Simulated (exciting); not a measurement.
# O K-edge absorption of Bi2O3, all-electron BSE, part 2 of 3

How far do the exchange and direct terms reshape the O K edge of Bi2O3?

exciting sodium; X-ray absorption, core-level Bethe-Salpeter equation, exchange and statically screened direct term, Tamm-Dancoff, all-electron LAPW+lo LDA.

So far. Step 3 (A richer basis for the empty states): Against the first ground state the total energy moves by -8 meV an atom and the gap by -0.01 eV.

**4. Screening, kernels and BSE for O atom 4**

The absorber has nearest neighbours 1 Bi at 2.24 Å, 1 Bi at 2.27 Å and 1 Bi at 2.32 Å (site symmetry 1).

Contents of input.xml:

```
<input>
  <title>Bi2O3</title>
  <structure speciespath="." autormt="false" epslat="1.0e-5">
    <crystal>
      <basevect>7.0701701552 0.0000000000 0.0000000000</basevect>
      <basevect>-3.3473319304 6.7527249842 0.0000000000</basevect>
      <basevect>-0.0480869425 -4.2232971642 13.1063283965</basevect>
    </crystal>
    <species speciesfile="Bi.xml" rmt="2.240">
      <atom coord="0.5656930000 0.0790230000 0.5076060000"/>
      <atom coord="0.9875570000 0.9460290000 0.9866920000"/>
    </species>
    <species speciesfile="O.xml" rmt="1.802">
      <atom coord="0.4674490000 0.8767570000 0.1606230000"/>
      <atom coord="0.9006070000 0.7403530000 0.5283740000"/>
      <atom coord="0.6846950000 0.3058390000 0.8427050000"/>
    </species>
  </structure>
  <groundstate do="skip" xctype="LDA_PW" ngridk="5 5 2" rgkmax="7" gmaxvr="14" nempty="8" swidth="0.001" maxscl="100" epsengy="1e-5"/>
  <xs xstype="BSE" ngridk="5 4 2" ngridq="5 4 2" vkloff="0.097 0.273 0.493" rgkmax="7" nempty="36" gqmax="3" lmaxapwwf="5" lmaxemat="2" broad="0.01654" tevout="true">
    <energywindow intv="18.027 19.644" points="439"/>
    <screening screentype="full" nempty="61"/>
    <BSE xas="true" xasspecies="2" xasatom="2" xasedge="K" bsetype="singlet" nstlxas="1 32"/>
    <qpointset>
      <qpoint>0 0 0</qpoint>
    </qpointset>
    <plan>
      <doonly task="xsgeneigvec"/>
      <doonly task="writepmatxs"/>
      <doonly task="scrgeneigvec"/>
      <doonly task="scrwritepmat"/>
      <doonly task="screen"/>
      <doonly task="scrcoulint"/>
      <doonly task="exccoulint"/>
    </plan>
  </xs>
</input>
```

Contents of input.xml for the last start (plan only):

```
  <plan>
    <doonly task="bse"/>
  </plan>
```

Command:

```console
> OMP_NUM_THREADS=1 mpirun -n 4 exciting
> OMP_NUM_THREADS=4 exciting
```

Numbers of over 12 decimals in the logs are rounded to 6 here.

Output:

```text
| EXCITING SODIUM started for task xsgeneigvec ( 301)                          =
One-shot GS runs for BSE calculations
One-shot GS runs for k+qmt/2 grids
Info(xsgeneigvec): Generating eigenvectors for Q-point      1
Info(xsgeneigvec): Generation of eigenvectors finished
| EXCITING SODIUM started for task writepmatxs ( 320)                          =
Info(writepmatxs): Momentum matrix elements finished
| EXCITING SODIUM started for task scrgeneigvec ( 401)                         =
One-shot GS runs for BSE calculations
One-shot GS runs for k+qmt/2 grids
Info(xsgeneigvec): Generating eigenvectors for Q-point      1
Using screening GS parameters.
Info(xsgeneigvec): Generation of eigenvectors finished
| EXCITING SODIUM started for task scrwritepmat ( 420)                         =
Info(writepmatxs): Momentum matrix elements finished
Info(scrwritepmat): Momentum matrix elements for screening finished
| EXCITING SODIUM started for task screen ( 430)                               =
Info(screenlauncher): Calculating screening for unshifted q-grid.
Info(screenlauncher): Number of q points:      40
Info(screenlauncher): lowest (partially)  unoccupied state:     25
Info(screenlauncher): highest (partially) occupied state  :     24
Info(screenlauncher): number of occupied states considered:   24
Info(screenlauncher): number of unoccupied states considered:   62
Info(screenlauncher): Starting loop over q-points
Info(screenlauncher): Screening for unshifted q-grid finished
Info(screenlauncher): Screening finished
| EXCITING SODIUM started for task scrcoulint ( 440)                           =
Info(scrcoulintlauncher): Setting up screened Coulomb interaction matrix W.
Info(scrcoulintlauncher): Using momentum transfer vectors from list :   1 to  1
Info(scrcoulintlauncher): Calculating screened Coulomb interaction matrix W
Info(scrcoulintlauncher): Momentum transfer list index: iqmt=  1
Info(scrcoulintlauncher): Momentum transfer: vqmtl=   0.000   0.000   0.000
Info(scrcoulintlauncher): Calculating RR block of W
Info(scrcoulint): Inspecting occupations...
Info(setranges_modxs): Number of non-reduced k-points:       40
Info(setranges_modxs): Number of states considered:       61
Info(setranges_modxs): Number of (partially) occupied states:        2
Info(setranges_modxs): Highest (partially) occupied states:       24
Info(setranges_modxs): Number of (partially) unoccupied states:       37
Info(setranges_modxs): Lowest (partially) unoccupied states:       25
Info(scrcoulint): Selecting transitions...
Info(select_transitions): Inspecting transitions in the  band interval:
  lowest occupied state:   1
  highest occupied state:   2
  lowest unoccupied state:  25
  highest unoccupied state:  56
  Opening gap with a scissor of:      0.000/H      0.000/eV
Info(select_transitions): Number of participating transitions:    2560
Info(scrcoulint): Size of file SCCLI will be about     0.050049 GB
Info(scrcoulint): Using q-grid
Info(scrcoulint): Number of reduced q-points:     40
Info(scrcoulint): Number of non-reduced q-points:     40
Info(scrcoulint): Calculating W(G1,G2,qr) fourier coefficients
Info(scrcoulint): Calculating W matrix elements
Info(scrcoulintlauncher): Screened coulomb interaction finished for iqmt=   1
| EXCITING SODIUM started for task exccoulint ( 441)                           =
Info(exccoulintlauncher): Setting up exchange interaction matrix V.
Info(exccoulintlauncher): Using momentum transfer vectors from list :   1 to  1
Info(exccoulintlauncher):Calculating exchange interaction matrix V
Info(exccoulintlauncher): Momentum transfer list index: iqmt=  1
Info(exccoulintlauncher): Momentum transfer: vqmtl=   0.000   0.000   0.000
Info(exccoulintlauncher): Calculating RR block of V
Info(exccoulint): Inspecting occupations...
Info(setranges_modxs): Number of non-reduced k-points:       40
Info(setranges_modxs): Number of states considered:       61
Info(setranges_modxs): Number of (partially) occupied states:        2
Info(setranges_modxs): Highest (partially) occupied states:       24
Info(setranges_modxs): Number of (partially) unoccupied states:       37
Info(setranges_modxs): Lowest (partially) unoccupied states:       25
Info(exccoulint): Selecting transitions...
Info(select_transitions): Inspecting transitions in the  band interval:
  lowest occupied state:   1
  highest occupied state:   2
  lowest unoccupied state:  25
  highest unoccupied state:  56
  Opening gap with a scissor of:      0.000/H      0.000/eV
Info(select_transitions): Number of participating transitions:    2560
Info(exccoulint): Size of file EXCLI will be about     0.050049 GB
Info(exccoulint): Generating plane wave matrix elements for momentum transfer iqmt=   1
  Timing (in seconds)	   :     528.799
Info(exccoulint): Generating V matrix elements
Info(exccoulint): Zeroing Coulomb potential at G+qmt index:  1
Info(exccoulintlauncher): Exchange interaction finished for iqmt=   1
| EXCITING SODIUM started for task bse ( 445)                                  =
Info(bselauncher): Init time:    1.814016
Info(bselauncher): Setting up and diagonalizing BSE Hamiltonian.
Info(bselauncher): Using momentum transfer vectors from list :   1 to  1
Info(bselauncher): Distributing qmt-points over   1 processes.
Info(bselauncher): BSE type: singlet
Info(bselauncher): Momentum transfer list index: iqmt=  1
Info(bselauncher): Momentum transfer: vqmtl=   0.000   0.000   0.000
Info(bse): Inspecting occupations...
Info(setranges_modxs): Number of non-reduced k-points:       40
Info(setranges_modxs): Number of states considered:       61
Info(setranges_modxs): Number of (partially) occupied states:        2
Info(setranges_modxs): Highest (partially) occupied states:       24
Info(setranges_modxs): Number of (partially) unoccupied states:       37
Info(setranges_modxs): Lowest (partially) unoccupied states:       25
Info(select_transitions): Inspecting transitions in the  band interval:
  lowest occupied state:   1
  highest occupied state:   2
  lowest unoccupied state:  25
  highest unoccupied state:  56
  Opening gap with a scissor of:      0.000/H      0.000/eV
Info(select_transitions): Number of participating transitions:    2560
Info(bse): Selecting transitions...
Info(bse):bsegap (eV):   502.845533
Info(bse): Assembling BSE matrix
  RR/RA blocks of global BSE-Hamiltonian:
  Size of the Hamiltonian:    2560
  Number of k-points:      40
  Distributing matrix to   1 processes
  Local matrix shape   2560 x  2560
Info(bse): max local RAM needed for BSE matrices ~     0.097656 GB
Info(setup_bse_block): Setting up RR part of hamiltonian
Info(setup_bse_block): Singlet spin state
Info(bse): Diagonalizing RR Hamiltonian (TDA)
Info(bse): Invoking Lapack routine ZHEEVR
      2560 eigen solutions found in the interval:
         i1=       1 i2=    2560
Info(bse): Writing excition energies and oscillator strengths to text file.
Info(makespectrum_dist): Making spectrum using formula for coupling with time reversed AR basis.
Info(makespectrum_dist): Using formalism for vanishing momentum transfer.
Info(writederived): Writing quantities derived from the macroscopic dielectric function.
Info(bselauncher): Spectrum finished for iqmt=  1
Info(bselauncher): All done for BSE type singlet
```

Elapsed: 35 min, on 4 MPI ranks of Arm Neoverse N1, shared host.

Wall time by task: xsgeneigvec 23 s, writepmatxs 17 s, scrgeneigvec 21 s, scrwritepmat 12 s, screen 17 min, scrcoulint 7.3 min, exccoulint 8.9 min, bse 19 s.

The O K spectrum of O atom 4 (energy from the Kohn–Sham onset, core level to the lowest empty state found on the meshes used, 502.54 eV; the ground-state mesh sets it, and the shifted mesh has its lowest transition 0.31 eV above it; Im ε scaled to the maximum of the singlet run; cut below the end of the band set):

| E (eV) | isotropic | ε ∥ x | ε ∥ y | ε ∥ z |
| --- | --- | --- | --- | --- |
| -4.0 | 0.03 | 0.03 | 0.03 | 0.02 |
| -3.5 | 0.03 | 0.04 | 0.04 | 0.02 |
| -3.0 | 0.04 | 0.05 | 0.05 | 0.02 |
| -2.5 | 0.06 | 0.07 | 0.07 | 0.03 |
| -2.0 | 0.08 | 0.10 | 0.10 | 0.04 |
| -1.5 | 0.13 | 0.16 | 0.16 | 0.06 |
| -1.0 | 0.22 | 0.27 | 0.29 | 0.09 |
| -0.5 | 0.48 | 0.58 | 0.67 | 0.19 |
| 0.0 | 1.25 | 1.57 | 1.76 | 0.41 |
| 0.5 | 1.37 | 2.03 | 1.52 | 0.57 |
| 1.0 | 0.98 | 1.24 | 1.02 | 0.69 |
| 1.5 | 0.72 | 0.80 | 0.76 | 0.60 |
| 2.0 | 0.58 | 0.65 | 0.62 | 0.48 |
| 2.5 | 0.61 | 0.72 | 0.73 | 0.39 |
| 3.0 | 0.71 | 0.84 | 0.89 | 0.40 |
| 3.5 | 0.55 | 0.61 | 0.59 | 0.46 |
| 4.0 | 0.41 | 0.48 | 0.38 | 0.37 |
| 4.5 | 0.28 | 0.32 | 0.25 | 0.26 |
| 5.0 | 0.17 | 0.18 | 0.14 | 0.19 |
| 5.5 | 0.16 | 0.11 | 0.10 | 0.25 |
| 6.0 | 0.19 | 0.09 | 0.09 | 0.38 |
| 6.5 | 0.19 | 0.08 | 0.10 | 0.40 |
| 7.0 | 0.26 | 0.10 | 0.13 | 0.55 |
| 7.5 | 0.26 | 0.13 | 0.17 | 0.47 |
| 8.0 | 0.20 | 0.13 | 0.19 | 0.28 |
| 8.5 | 0.24 | 0.17 | 0.26 | 0.28 |
| 9.0 | 0.28 | 0.20 | 0.31 | 0.32 |
| 9.5 | 0.25 | 0.16 | 0.26 | 0.33 |
| 10.0 | 0.28 | 0.19 | 0.27 | 0.37 |
| 10.5 | 0.27 | 0.22 | 0.24 | 0.35 |
| 11.0 | 0.24 | 0.18 | 0.22 | 0.31 |
| 11.5 | 0.23 | 0.16 | 0.21 | 0.31 |
| 12.0 | 0.25 | 0.19 | 0.23 | 0.34 |
| 12.5 | 0.29 | 0.27 | 0.25 | 0.35 |
| 13.0 | 0.30 | 0.33 | 0.24 | 0.32 |
| 13.5 | 0.25 | 0.30 | 0.21 | 0.24 |
| 14.0 | 0.23 | 0.29 | 0.21 | 0.21 |
| 14.5 | 0.22 | 0.25 | 0.21 | 0.18 |
| 15.0 | 0.21 | 0.23 | 0.22 | 0.17 |
| 15.5 | 0.21 | 0.24 | 0.20 | 0.20 |
| 16.0 | 0.20 | 0.22 | 0.16 | 0.23 |
| 16.5 | 0.20 | 0.20 | 0.15 | 0.26 |
| 17.0 | 0.20 | 0.19 | 0.14 | 0.26 |
| 17.5 | 0.19 | 0.19 | 0.14 | 0.24 |
| 18.0 | 0.19 | 0.21 | 0.16 | 0.20 |
| 18.5 | 0.19 | 0.20 | 0.18 | 0.17 |
| 19.0 | 0.17 | 0.18 | 0.17 | 0.16 |

Maxima (height): 0.2 eV (1.55), 2.9 eV (0.71), 7.2 eV (0.28), 8.8 eV (0.28), 10.1 eV (0.28) and 12.9 eV (0.31).

The Hamiltonian has 2560 rows. The lowest groups of eigenvalues and the brightest ones, on the scale above (the program counts from the shifted mesh's onset, 0.31 eV higher). Core spinors bring spin-forbidden partners, so dark means forbidden by spin or by symmetry, and the shifted mesh splits states that symmetry would keep together:

| energy (eV) | states within 10 meV | relative strength |
| --- | --- | --- |
| -0.055 | 2 | 0.044 |
| 0.055 | 2 | 0.049 |
| 0.092 | 1 | dark |
| 0.138 | 1 | 0.83 |
| 0.228 | 2 | 0.032 |
| 0.241 | 1 | dark |
| 0.293 | 1 | 1.00 |
| 0.794 | 2 | 0.077 |
| 1.011 | 4 | 0.086 |
| 1.114 | 2 | 0.073 |
| 2.822 | 2 | 0.078 |
| 7.076 | 2 | 0.072 |

**5. Screening, kernels and BSE for O atom 3**

The absorber has nearest neighbours 1 Bi at 2.28 Å, 1 Bi at 2.35 Å and 1 Bi at 2.41 Å (site symmetry 1). The screening of the first site is kept.

Changes to input.xml since step 4:

```diff
@@ -20,5 +20,5 @@
   <xs xstype="BSE" ngridk="5 4 2" ngridq="5 4 2" vkloff="0.097 0.273 0.493" rgkmax="7" nempty="36" gqmax="3" lmaxapwwf="5" lmaxemat="2" broad="0.01654" tevout="true">
-    <energywindow intv="18.027 19.644" points="439"/>
+    <energywindow intv="18.009 19.626" points="439"/>
     <screening screentype="full" nempty="61"/>
-    <BSE xas="true" xasspecies="2" xasatom="2" xasedge="K" bsetype="singlet" nstlxas="1 32"/>
+    <BSE xas="true" xasspecies="2" xasatom="1" xasedge="K" bsetype="singlet" nstlxas="1 32"/>
     <qpointset>
@@ -27,7 +27,3 @@
     <plan>
-      <doonly task="xsgeneigvec"/>
       <doonly task="writepmatxs"/>
-      <doonly task="scrgeneigvec"/>
-      <doonly task="scrwritepmat"/>
-      <doonly task="screen"/>
       <doonly task="scrcoulint"/>
```

Contents of input.xml for the last start (plan only):

```
  <plan>
    <doonly task="bse"/>
  </plan>
```

Output:

```text
| EXCITING SODIUM started for task writepmatxs ( 320)                          =
Info(writepmatxs): Momentum matrix elements finished
| EXCITING SODIUM started for task scrcoulint ( 440)                           =
Info(scrcoulintlauncher): Setting up screened Coulomb interaction matrix W.
Info(scrcoulintlauncher): Using momentum transfer vectors from list :   1 to  1
Info(scrcoulintlauncher): Calculating screened Coulomb interaction matrix W
Info(scrcoulintlauncher): Momentum transfer list index: iqmt=  1
[...]
Info(setup_bse_block): Setting up RR part of hamiltonian
Info(setup_bse_block): Singlet spin state
Info(bse): Diagonalizing RR Hamiltonian (TDA)
Info(bse): Invoking Lapack routine ZHEEVR
      2560 eigen solutions found in the interval:
         i1=       1 i2=    2560
Info(bse): Writing excition energies and oscillator strengths to text file.
Info(makespectrum_dist): Making spectrum using formula for coupling with time reversed AR basis.
Info(makespectrum_dist): Using formalism for vanishing momentum transfer.
Info(writederived): Writing quantities derived from the macroscopic dielectric function.
Info(bselauncher): Spectrum finished for iqmt=  1
Info(bselauncher): All done for BSE type singlet
```

Run time: 15 min. Hardware: 4 MPI ranks.

The O K spectrum of O atom 3 (energy from the Kohn–Sham onset, core level to the lowest empty state found on the meshes used, 502.06 eV; the ground-state mesh sets it, and the shifted mesh has its lowest transition 0.31 eV above it; Im ε scaled to the maximum of the singlet run; cut below the end of the band set):

| E (eV) | isotropic | ε ∥ x | ε ∥ y | ε ∥ z |
| --- | --- | --- | --- | --- |
| -4.0 | 0.02 | 0.03 | 0.02 | 0.02 |
| -3.5 | 0.03 | 0.04 | 0.02 | 0.03 |
| -3.0 | 0.04 | 0.05 | 0.03 | 0.03 |
| -2.5 | 0.05 | 0.07 | 0.03 | 0.04 |
| -2.0 | 0.06 | 0.09 | 0.04 | 0.05 |
| -1.5 | 0.09 | 0.14 | 0.06 | 0.07 |
| -1.0 | 0.14 | 0.23 | 0.11 | 0.10 |
| -0.5 | 0.29 | 0.49 | 0.21 | 0.16 |
| 0.0 | 0.66 | 1.29 | 0.39 | 0.30 |
| 0.5 | 0.89 | 1.40 | 0.63 | 0.64 |
| 1.0 | 0.96 | 1.06 | 0.82 | 1.00 |
| 1.5 | 1.00 | 1.16 | 0.79 | 1.05 |
| 2.0 | 0.99 | 1.20 | 0.68 | 1.10 |
| 2.5 | 0.94 | 1.04 | 0.55 | 1.25 |
| 3.0 | 0.90 | 0.88 | 0.46 | 1.37 |
| 3.5 | 0.75 | 0.67 | 0.45 | 1.12 |
| 4.0 | 0.49 | 0.42 | 0.37 | 0.68 |
| 4.5 | 0.31 | 0.29 | 0.27 | 0.38 |
| 5.0 | 0.20 | 0.19 | 0.19 | 0.21 |
| 5.5 | 0.18 | 0.14 | 0.24 | 0.15 |
| 6.0 | 0.22 | 0.15 | 0.35 | 0.16 |
| 6.5 | 0.20 | 0.14 | 0.30 | 0.15 |
| 7.0 | 0.21 | 0.16 | 0.31 | 0.17 |
| 7.5 | 0.19 | 0.14 | 0.26 | 0.16 |
| 8.0 | 0.14 | 0.11 | 0.20 | 0.12 |
| 8.5 | 0.16 | 0.12 | 0.23 | 0.12 |
| 9.0 | 0.19 | 0.14 | 0.27 | 0.15 |
| 9.5 | 0.23 | 0.13 | 0.34 | 0.21 |
| 10.0 | 0.25 | 0.15 | 0.35 | 0.24 |
| 10.5 | 0.25 | 0.18 | 0.35 | 0.22 |
| 11.0 | 0.25 | 0.14 | 0.43 | 0.18 |
| 11.5 | 0.21 | 0.13 | 0.34 | 0.16 |
| 12.0 | 0.21 | 0.16 | 0.33 | 0.15 |
| 12.5 | 0.24 | 0.20 | 0.35 | 0.16 |
| 13.0 | 0.26 | 0.24 | 0.36 | 0.17 |
| 13.5 | 0.24 | 0.24 | 0.32 | 0.16 |
| 14.0 | 0.23 | 0.28 | 0.26 | 0.15 |
| 14.5 | 0.23 | 0.29 | 0.25 | 0.15 |
| 15.0 | 0.26 | 0.29 | 0.32 | 0.16 |
| 15.5 | 0.26 | 0.30 | 0.31 | 0.17 |
| 16.0 | 0.25 | 0.28 | 0.26 | 0.20 |
| 16.5 | 0.26 | 0.29 | 0.25 | 0.24 |
| 17.0 | 0.25 | 0.28 | 0.22 | 0.25 |
| 17.5 | 0.22 | 0.22 | 0.18 | 0.26 |
| 18.0 | 0.20 | 0.19 | 0.18 | 0.25 |
| 18.5 | 0.19 | 0.17 | 0.16 | 0.24 |
| 19.0 | 0.21 | 0.19 | 0.13 | 0.30 |

Maxima (height): 1.3 eV (1.00), 6.0 eV (0.22), 7.1 eV (0.22), 10.8 eV (0.25), 13.0 eV (0.26), 15.4 eV (0.26) and 16.6 eV (0.26).

The Hamiltonian has 2560 rows. The lowest groups of eigenvalues and the brightest ones, on the scale above (the program counts from the shifted mesh's onset, 0.31 eV higher). Core spinors bring spin-forbidden partners, so dark means forbidden by spin or by symmetry, and the shifted mesh splits states that symmetry would keep together:

| energy (eV) | states within 10 meV | relative strength |
| --- | --- | --- |
| -0.185 | 2 | 0.10 |
| 0.059 | 2 | 0.023 |
| 0.173 | 1 | dark |
| 0.188 | 1 | 0.24 |
| 0.203 | 1 | dark |
| 0.226 | 1 | 1.00 |
| 1.635 | 2 | 0.17 |
| 1.839 | 2 | 0.16 |
| 3.024 | 2 | 0.15 |
| 3.083 | 2 | 0.18 |
| 3.442 | 2 | 0.20 |

**6. Independent particles**

Changes to input.xml since step 5:

```diff
@@ -22,3 +22,3 @@
     <screening screentype="full" nempty="61"/>
-    <BSE xas="true" xasspecies="2" xasatom="1" xasedge="K" bsetype="singlet" nstlxas="1 32"/>
+    <BSE xas="true" xasspecies="2" xasatom="1" xasedge="K" bsetype="IP" nstlxas="1 32"/>
     <qpointset>
@@ -27,5 +27,3 @@
     <plan>
-      <doonly task="writepmatxs"/>
-      <doonly task="scrcoulint"/>
-      <doonly task="exccoulint"/>
+      <doonly task="bse"/>
     </plan>
```

Command:

```console
> OMP_NUM_THREADS=4 exciting
```

Output:

```text
| EXCITING SODIUM started for task bse ( 445)                                  =
Info(bselauncher): Init time:    1.795276
Info(bselauncher): Setting up and diagonalizing BSE Hamiltonian.
Info(bselauncher): Using momentum transfer vectors from list :   1 to  1
Info(bselauncher): Distributing qmt-points over   1 processes.
Info(bselauncher): BSE type: IP
Info(bselauncher): Momentum transfer list index: iqmt=  1
Info(bselauncher): Momentum transfer: vqmtl=   0.000   0.000   0.000
Info(bse): Inspecting occupations...
Info(setranges_modxs): Number of non-reduced k-points:       40
[...]
highest unoccupied state:  56
  Opening gap with a scissor of:      0.000/H      0.000/eV
Info(select_transitions): Number of participating transitions:    2560
Info(bse): Selecting transitions...
Info(bse):bsegap (eV):   502.361572
Info(bse): IP requested, nothing much to do
Info(bse): Writing excition energies and oscillator strengths to text file.
Info(makespectrum_dist): Making spectrum using formula for coupling with time reversed AR basis.
Info(makespectrum_dist): Using formalism for vanishing momentum transfer.
Info(writederived): Writing quantities derived from the macroscopic dielectric function.
Info(bselauncher): Spectrum finished for iqmt=  1
Info(bselauncher): All done for BSE type IP
```

Elapsed: 3 s, on 4 threads.

Maxima (height): 4.6 eV (1.10), 11.5 eV (0.27), 13.6 eV (0.30), 16.0 eV (0.31) and 17.3 eV (0.33); 1 lower ones aren't listed. Against the singlet run the r.m.s. difference is 66 %. Moving the earlier curve by +1.9 eV leaves 26 %. The highest maximum lies at 4.6 eV (1.10), against 1.3 eV (1.00).

**7. Exchange alone**

Changes to input.xml since step 6:

```diff
@@ -22,3 +22,3 @@
     <screening screentype="full" nempty="61"/>
-    <BSE xas="true" xasspecies="2" xasatom="1" xasedge="K" bsetype="IP" nstlxas="1 32"/>
+    <BSE xas="true" xasspecies="2" xasatom="1" xasedge="K" bsetype="RPA" nstlxas="1 32"/>
     <qpointset>
```

Command:

```console
> OMP_NUM_THREADS=4 exciting
```

Output:

```text
| EXCITING SODIUM started for task bse ( 445)                                  =
Info(bselauncher): Init time:    1.799331
Info(bselauncher): Setting up and diagonalizing BSE Hamiltonian.
Info(bselauncher): Using momentum transfer vectors from list :   1 to  1
Info(bselauncher): Distributing qmt-points over   1 processes.
Info(bselauncher): BSE type: RPA
Info(bselauncher): Momentum transfer list index: iqmt=  1
Info(bselauncher): Momentum transfer: vqmtl=   0.000   0.000   0.000
Info(bse): Inspecting occupations...
Info(setranges_modxs): Number of non-reduced k-points:       40
[...]
Info(setup_bse_block): Setting up RR part of hamiltonian
Info(setup_bse_block): Using RPA approximation
Info(bse): Diagonalizing RR Hamiltonian (TDA)
Info(bse): Invoking Lapack routine ZHEEVR
      2560 eigen solutions found in the interval:
         i1=       1 i2=    2560
Info(bse): Writing excition energies and oscillator strengths to text file.
Info(makespectrum_dist): Making spectrum using formula for coupling with time reversed AR basis.
Info(makespectrum_dist): Using formalism for vanishing momentum transfer.
Info(writederived): Writing quantities derived from the macroscopic dielectric function.
Info(bselauncher): Spectrum finished for iqmt=  1
Info(bselauncher): All done for BSE type RPA
```

Run time: 16 s. Hardware: 4 threads.

Maxima (height): 4.7 eV (1.12), 11.6 eV (0.27), 13.6 eV (0.30), 16.0 eV (0.31) and 17.3 eV (0.34); 1 lower ones aren't listed. Against the independent-particle run the r.m.s. difference is 4 %.

[end of part 2 of 3]

[Banner, clock and machine lines of the logs are left out without a mark of their own.]

[Logs are printed without paths, hosts, clocks, repeated set-up lines and the standing remarks that a program may print on its own settings, such as how far it seeks lower states.]

[Hosts, paths, dates, database ids (printed as entryN), source tags and the programs' standing remarks are cut or masked in the printed files.]
